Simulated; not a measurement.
# BN (Fmm2): converging a phonon calculation, part 3 of 3

Aim: how dense must the meshes and how high the cutoff be for the phonons of BN (Fmm2)?

DFT LDA, scalar-relativistic, plane waves, PAW; PAW set soft_1.

So far. Step 8 (Another k mesh, k-mesh 8×8×8, q mesh 2×2×2): The highest optical mode at the zone centre (no LO-TO term) is 1388.5 cm⁻¹, -0.0 cm⁻¹ against the base run. Step 9 (Another k mesh, q mesh 2×2×2): The highest optical mode at the zone centre (no LO-TO term) is 1388.5 cm⁻¹, +0.0 cm⁻¹ against the base run. The relaxed cell has a, b, c = 2.490, 6.556, 4.306 Å (conventional setting).

## Step 11: Another cutoff, cutoff 230 eV, q mesh 2×2×2

The cutoff is set to 230 eV on a small fixed q mesh.

The input, input.yaml:

```yaml
crystal:
  lattice:
    - [0.0, 3.2780964121, 2.1527942673]
    - [1.2448199716, 0.0, 2.1527942673]
    - [1.2448199716, 3.2780964121, 0.0]
  atoms:
    - { symbol: B, position: [0.0001266222, 0.0001266222, 0.9998733778] }
    - { symbol: "N", position: [0.6665733678, 0.6665733678, 0.3334266322] }
kpoints:
  mp_grid: { grid: [12, 12, 12] }
hamiltonian:
  xc: lda
  pseudopotentials: { kind: paw, paw: { folder: soft_1 }, xc_functional: pbe }
scf:
  occupations: { method: fixed }
output:
  eigenvalues: true
phonons:
  method: dfpt
  qmesh: [2, 2, 2]
  temperatures: { t_max: 1000, t_step: 50 }
  qpath:
    path:
      - [[0.0, 0.0, 0.0], [0.5, 0.0, 0.5], [1.0, 0.5, 0.5], [0.5, 0.5, 0.0], [0.0, 0.0, 0.0], [0.0, 0.36963916, 0.36963916]]
      - [[1.0, 0.63036084, 0.63036084], [1.0, 0.5, 0.5]]
      - [[0.5, 0.0, 0.5], [0.5, 0.29753843, 0.79753843]]
      - [[0.5, 0.70246157, 0.20246157], [0.5, 0.5, 0.0]]
    npoints: 10
basis:
  ecutwfc: 230
```

Command:

```bash
$ dft run input.yaml --threads 4 --pin off --max-ram 10240MiB --backend cpu --events-out ev --progress --plain --runs-dir out
```

Numbers of over 12 decimals in the logs are rounded to 6 here.

Log:

```text
[...]
Crystal: 2 atoms, lattice volume = 17.570 Å³
Basis set: ecut = 230 eV, 127 PW (Γ), exchange–correlation on 40×40×40 points (8 copies of the dense FFT grid, shifted against one another)
Bands: 8, of which v1, the nominal top of the filled ones, is band 4 counted from 1 (3 counted from 0)
Symmetry: 4 space group operations
k-points: 280 of 1728 (time reversal used)
[...]
SCF iter   1: F=—  HF=-525.531120 eV  |F-HF|=—  |Δ(HF+E_count)|=         —  Δρ=1.35e-1  dr2=2.94e0  ethr=3.10e-3  ⟨swp⟩=4.0  Hψ=12913  notcnv=0  defer=433
[...]
SCF iter   8: F=-524.363122 eV  HF=-524.363122 eV  |F-HF|=7.39e-12  |Δ(HF+E_count)|=  1.67e-10  Δρ=2.76e-7  dr2=9.49e-12  ethr=1.00e-12  ⟨swp⟩=5.8  Hψ=14143  notcnv=0
SCF 1 converged in 8 iterations: F = -524.363122 eV  dr2 = 9.49e-12
[...]
k-points: 868 of 1728 (irreducible under 1 space group operation, time reversal used)
[...]
SCF iter   3: F=-524.363122 eV  HF=-524.363122 eV  |F-HF|=0.00e0  |Δ(HF+E_count)|=  6.82e-13  Δρ=5.66e-8  dr2=2.26e-13  ethr=1.00e-12  ⟨swp⟩=1.0  Hψ=17360  notcnv=0
SCF 2 converged in 3 iterations: F = -524.363122 eV  dr2 = 2.26e-13
[...]
SCF converged after 8 iterations
Free energy (F): -524.363122 eV
[...]
Internal energy: -524.363122 eV  (E = F + TS)
E sigma→0 (E₀):  -524.363122 eV
Fermi energy:    4.990104 eV
[...]
--- Band table (eV; the first three rows and the last of 280) ---
[...]
ASR residual: 1.985e-4 → 0.000e0 eV/Å²; symmetrization residual: 4.075e-7 eV/Å²
  ASR residual per site (eV/Å²): 9.37e-5 1.98e-4
  Γ frequencies (cm⁻¹): 0.00 0.00 0.00 711.37 1331.59 1332.22
[...]
ε∞ (high-frequency dielectric tensor):
        4.950071    -0.000000    -0.000000
       -0.000000     2.775091     0.000000
       -0.000000     0.000000     4.979480
[...]
Born effective charges Z* (e; rows j = field, columns β = displacement):
    site 0:
         2.67540    0.00000    0.00000
         0.00000    0.71626    0.00000
         0.00000    0.00000    2.66963
    site 1:
        -2.67540   -0.00000   -0.00000
        -0.00000   -0.71626   -0.00000
        -0.00000   -0.00000   -2.66963
  Z* charge neutrality: 8.579e-6 e pre-enforcement
[...]
optical modes at Γ without the LO–TO term, one row a degenerate level:
      ω (cm⁻¹)  modes    IR ((D/Å)²/amu)
        711.37      1             1.9399
       1331.59      1            26.9491
       1332.22      1            27.0657
  optical modes at Γ + LO–TO along q̂ = [1.0000, 0.0000, 0.0000]:
      ω (cm⁻¹)  modes    IR ((D/Å)²/amu)
        711.37      1             1.9399
       1331.59      1            26.9491
       1561.59      1            27.0657
  optical modes at Γ + LO–TO along q̂ = [0.0000, 1.0000, 0.0000]:
      ω (cm⁻¹)  modes    IR ((D/Å)²/amu)
        768.71      1             1.9399
       1331.59      1            26.9491
       1332.22      1            27.0657
  optical modes at Γ + LO–TO along q̂ = [0.0000, 0.0000, 1.0000]:
      ω (cm⁻¹)  modes    IR ((D/Å)²/amu)
        711.37      1             1.9399
       1332.22      1            27.0657
       1558.88      1            26.9491
--- Phonons (arbitrary-q DFPT): 5 irreducible q on the 2×2×2 mesh ---
[...]
interpolated dispersion: 85 rows × 6 modes
[...]
```

It took 28 s on 4 threads of Arm Neoverse V1, shared host; peak memory 0.46 GiB.

The run finished; it serves as a test, and its numbers are not taken as the result.

## Step 12: Another cutoff, cutoff 290 eV, q mesh 2×2×2

The cutoff is set to 290 eV on a small fixed q mesh.

Changes to input.yaml since step 11:

```diff
@@ -29,2 +29,2 @@
 basis:
-  ecutwfc: 230
+  ecutwfc: 290
```

Log:

```text
[...]
Crystal: 2 atoms, lattice volume = 17.570 Å³
Basis set: ecut = 290 eV, 199 PW (Γ), exchange–correlation on 48×48×48 points (8 copies of the dense FFT grid, shifted against one another)
Bands: 8, of which v1, the nominal top of the filled ones, is band 4 counted from 1 (3 counted from 0)
Symmetry: 4 space group operations
k-points: 280 of 1728 (time reversal used)
[...]
SCF iter   1: F=—  HF=-527.378023 eV  |F-HF|=—  |Δ(HF+E_count)|=         —  Δρ=1.44e-1  dr2=3.58e0  ethr=3.10e-3  ⟨swp⟩=4.0  Hψ=13318  notcnv=0  defer=338
[...]
SCF iter   9: F=-525.991235 eV  HF=-525.991235 eV  |F-HF|=4.55e-13  |Δ(HF+E_count)|=  1.73e-11  Δρ=8.05e-8  dr2=7.22e-13  ethr=1.00e-12  ⟨swp⟩=6.1  Hψ=11527  notcnv=0
SCF 1 converged in 9 iterations: F = -525.991235 eV  dr2 = 7.22e-13
[...]
k-points: 868 of 1728 (irreducible under 1 space group operation, time reversal used)
[...]
SCF iter   3: F=-525.991235 eV  HF=-525.991235 eV  |F-HF|=4.55e-13  |Δ(HF+E_count)|=  7.96e-13  Δρ=5.74e-8  dr2=4.78e-13  ethr=1.00e-12  ⟨swp⟩=1.0  Hψ=17360  notcnv=0
SCF 2 converged in 3 iterations: F = -525.991235 eV  dr2 = 4.78e-13
[...]
SCF converged after 9 iterations
Free energy (F): -525.991235 eV
[...]
Internal energy: -525.991235 eV  (E = F + TS)
E sigma→0 (E₀):  -525.991235 eV
Fermi energy:    4.883846 eV
[...]
--- Band table (eV; the first three rows and the last of 280) ---
[...]
ASR residual: 2.441e-5 → 0.000e0 eV/Å²; symmetrization residual: 2.293e-7 eV/Å²
  ASR residual per site (eV/Å²): 2.44e-5 2.20e-5
  Γ frequencies (cm⁻¹): 0.00 0.00 0.00 753.31 1401.86 1402.50
[...]
ε∞ (high-frequency dielectric tensor):
        4.889835    -0.000000     0.000000
       -0.000000     2.734848     0.000000
        0.000000     0.000000     4.920792
[...]
Born effective charges Z* (e; rows j = field, columns β = displacement):
    site 0:
         2.69499   -0.00000   -0.00000
        -0.00000    0.71716    0.00000
        -0.00000    0.00000    2.68897
    site 1:
        -2.69499    0.00000    0.00000
         0.00000   -0.71716   -0.00000
         0.00000   -0.00000   -2.68897
  Z* charge neutrality: 2.625e-6 e pre-enforcement
[...]
optical modes at Γ without the LO–TO term, one row a degenerate level:
      ω (cm⁻¹)  modes    IR ((D/Å)²/amu)
        753.31      1             1.9448
       1401.86      1            27.3410
       1402.50      1            27.4635
  optical modes at Γ + LO–TO along q̂ = [1.0000, 0.0000, 0.0000]:
      ω (cm⁻¹)  modes    IR ((D/Å)²/amu)
        753.31      1             1.9448
       1401.86      1            27.3410
       1627.52      1            27.4635
  optical modes at Γ + LO–TO along q̂ = [0.0000, 1.0000, 0.0000]:
      ω (cm⁻¹)  modes    IR ((D/Å)²/amu)
        808.58      1             1.9448
       1401.86      1            27.3410
       1402.50      1            27.4635
  optical modes at Γ + LO–TO along q̂ = [0.0000, 0.0000, 1.0000]:
      ω (cm⁻¹)  modes    IR ((D/Å)²/amu)
        753.31      1             1.9448
       1402.50      1            27.4635
       1624.71      1            27.3410
--- Phonons (arbitrary-q DFPT): 5 irreducible q on the 2×2×2 mesh ---
[...]
interpolated dispersion: 85 rows × 6 modes
[...]
```

It took 32 s on 4 threads; peak memory 0.5 GiB.

The run finished; it serves as a test, and its numbers are not taken as the result.

## Step 13: Another cutoff, cutoff 360 eV, q mesh 2×2×2

The cutoff is set to 360 eV on a small fixed q mesh.

Changes to input.yaml since step 12:

```diff
@@ -29,2 +29,2 @@
 basis:
-  ecutwfc: 290
+  ecutwfc: 360
```

Log:

```text
[...]
Crystal: 2 atoms, lattice volume = 17.570 Å³
Basis set: ecut = 360 eV, 275 PW (Γ), exchange–correlation on 60×60×60 points (8 copies of the dense FFT grid, shifted against one another)
Bands: 8, of which v1, the nominal top of the filled ones, is band 4 counted from 1 (3 counted from 0)
Symmetry: 4 space group operations
k-points: 280 of 1728 (time reversal used)
[...]
ω (cm⁻¹)  modes    IR ((D/Å)²/amu)
[...]
1391.94      1            27.5009
  optical modes at Γ + LO–TO along q̂ = [0.0000, 0.0000, 1.0000]:
      ω (cm⁻¹)  modes    IR ((D/Å)²/amu)
        763.10      1             1.9653
       1391.94      1            27.5009
       1616.21      1            27.3851
--- Phonons (arbitrary-q DFPT): 5 irreducible q on the 2×2×2 mesh ---
[...]
interpolated dispersion: 85 rows × 6 modes
[...]
[key lines of the parts left out:]
SCF converged after 9 iterations
Free energy (F): -526.311822 eV
Fermi energy:    4.853497 eV
```

It took 45 s on 4 threads; peak memory 0.56 GiB; 2.9 min of CPU time.

The highest optical mode at the zone centre (no LO-TO term) is 1391.9 cm⁻¹, +3.4 cm⁻¹ against the base run.

## Step 14: Another cutoff, cutoff 550 eV, q mesh 2×2×2

The cutoff is set to 550 eV on a small fixed q mesh.

Changes to input.yaml since step 13:

```diff
@@ -29,2 +29,2 @@
 basis:
-  ecutwfc: 360
+  ecutwfc: 550
```

Log:

```text
[...]
Crystal: 2 atoms, lattice volume = 17.570 Å³
Basis set: ecut = 550 eV, 525 PW (Γ), exchange–correlation on 60×60×60 points (8 copies of the dense FFT grid, shifted against one another)
Bands: 8, of which v1, the nominal top of the filled ones, is band 4 counted from 1 (3 counted from 0)
Symmetry: 4 space group operations
k-points: 280 of 1728 (time reversal used)
[...]
ω (cm⁻¹)  modes    IR ((D/Å)²/amu)
[...]
1388.32      1            27.4988
  optical modes at Γ + LO–TO along q̂ = [0.0000, 0.0000, 1.0000]:
      ω (cm⁻¹)  modes    IR ((D/Å)²/amu)
        763.48      1             1.9635
       1388.32      1            27.4988
       1613.07      1            27.3822
--- Phonons (arbitrary-q DFPT): 5 irreducible q on the 2×2×2 mesh ---
[...]
interpolated dispersion: 85 rows × 6 modes
[...]
[key lines of the parts left out:]
SCF converged after 9 iterations
Free energy (F): -526.352553 eV
Fermi energy:    4.853937 eV
```

Wall time 72 s (4 threads); peak memory 0.78 GiB; 4.6 min of CPU time.

The highest optical mode at the zone centre (no LO-TO term) is 1388.3 cm⁻¹, -0.2 cm⁻¹ against the base run.

## Step 15: What came out

| Quantity | Value |
| --- | --- |
| highest optical mode at the zone centre (no LO-TO term), k-mesh 4×4×4 | 1401 cm⁻¹ |
| highest optical mode at the zone centre (no LO-TO term), k-mesh 6×6×6 | 1388 cm⁻¹ |
| highest optical mode at the zone centre (no LO-TO term), k-mesh 8×8×8 | 1388 cm⁻¹ |
| highest optical mode at the zone centre (no LO-TO term), k-mesh 12×12×12 | 1389 cm⁻¹ |
| highest optical mode at the zone centre (no LO-TO term), cutoff 170 eV | 967 cm⁻¹ |
| highest optical mode at the zone centre (no LO-TO term), cutoff 230 eV | 1332 cm⁻¹ |
| highest optical mode at the zone centre (no LO-TO term), cutoff 290 eV | 1402 cm⁻¹ |
| highest optical mode at the zone centre (no LO-TO term), cutoff 360 eV | 1392 cm⁻¹ |
| highest optical mode at the zone centre (no LO-TO term), cutoff 550 eV | 1388 cm⁻¹ |

The base run has imaginary modes (down to 40i cm⁻¹), and the series also tests whether they stay. Over the whole k mesh series, coarse runs included, the lowest mode on the q mesh (acoustic modes at Γ apart) runs from -42.4 to -40.0 cm⁻¹; from 6×6×6 on all solved modes stay within 0.5 cm⁻¹ of the finest run (12×12×12), against a tolerance of 13.9. Over the whole cutoff series, coarse runs included, the lowest mode on the q mesh (acoustic modes at Γ apart) runs from -70.7 to -30.7 cm⁻¹; from 360 eV on all solved modes stay within 3.9 cm⁻¹ of the finest run (550 eV), against a tolerance of 13.9. All runs share the cell relaxed at the base settings, which is not exactly at rest under another k mesh or cutoff. The program warns that the interpolation holds no quadrupole term, so branches close to Γ can be off in this crystal. The PAW files were made for PBE and serve the other functionals too. These are harmonic frequencies at zero temperature: anharmonic shifts, linewidths and thermal expansion are left out.

[Logs are printed without paths, hosts, clocks, repeated set-up lines and the standing remarks that a program may print on its own settings, such as how far it seeks lower states.]

[Hosts, paths, dates, database ids (printed as entryN), source tags and the programs' standing remarks are cut or masked in the printed files.]
